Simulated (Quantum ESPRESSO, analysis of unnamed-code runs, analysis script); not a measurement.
Entries from a set of simulations; values are calculated unless marked as measured.

**Where Na_Al puts its levels in Al2O3 (R-3c) (Quantum ESPRESSO)**

The cell holds 80 atoms: 31 Al, 1 Na and 48 O. Its edges and angles: a = 10.292 Å, b = 10.292 Å, c = 10.292 Å, α = 55.4°, β = 55.4°, γ = 55.4°. It derives from Al2O3 (space group R-3c). Nearest the centre at fractional (0.426, 0.426, 0.426): Na2 at 0.18 Å, O18 at 2.11 Å, O47 at 2.11 Å, O25 at 2.11 Å, O49 at 2.13 Å, O20 at 2.14 Å, O26 at 2.14 Å, Al1 at 2.57 Å.

| Item | Value |
| --- | --- |
| method | Quantum ESPRESSO plane-wave DFT, PBEsol, GBRV 1.5 PBEsol potentials; relaxation of all atoms of a defect supercell (and 2 further levels or steps) |
| program | Quantum ESPRESSO 7.5 and analysis script |
| settings of one run | k points one point (1/4, 1/4, 1/4), cutoff 544.228 eV, 200 bands, valence Na: 9.0, O: 6.0, Al: 3.0 e, potential kinds Na: us, O: us, Al: us, pp set GBRV 1.5 PBEsol, ecut scale 0.9, cell from relaxed with Quantum ESPRESSO at this level in an earlier run |
| cost | 4 runs, 54 min in all on 4 MPI ranks of Arm Neoverse V1, shared host (the runs of this entry) |
| notes | What this leaves open: one k-point off the zone centre stands for the whole zone; PBEsol makes the gap too small and tends to spread out bound carriers. |
| gap of the host | 5.99 eV |
| level (0/minus 1) | 0.62 eV above the valence top |
| level (minus 1/minus 2) | 1.06 eV above the valence top |
| formation energy at charge 0, Fermi level at the valence top, the exchanged atoms from their elements | 8.79 eV |
| formation energy at charge minus 1, Fermi level at the valence top, the exchanged atoms from their elements | 9.41 eV |
| formation energy at charge minus 2, Fermi level at the valence top, the exchanged atoms from their elements | 10.47 eV |

With Quantum ESPRESSO, Na_Al has (0/−1) at 0.62 and (−1/−2) at 1.06 eV above the valence top, in a gap of 5.99 eV (charges −2 to 0 were run). The largest correction, 1.073 eV at charge −2, is 0.908 eV from the point charge and 0.164 eV from the shift.

[Hosts, paths, dates, database ids (printed as entryN), source tags and the programs' standing remarks are cut or masked in the printed files.]
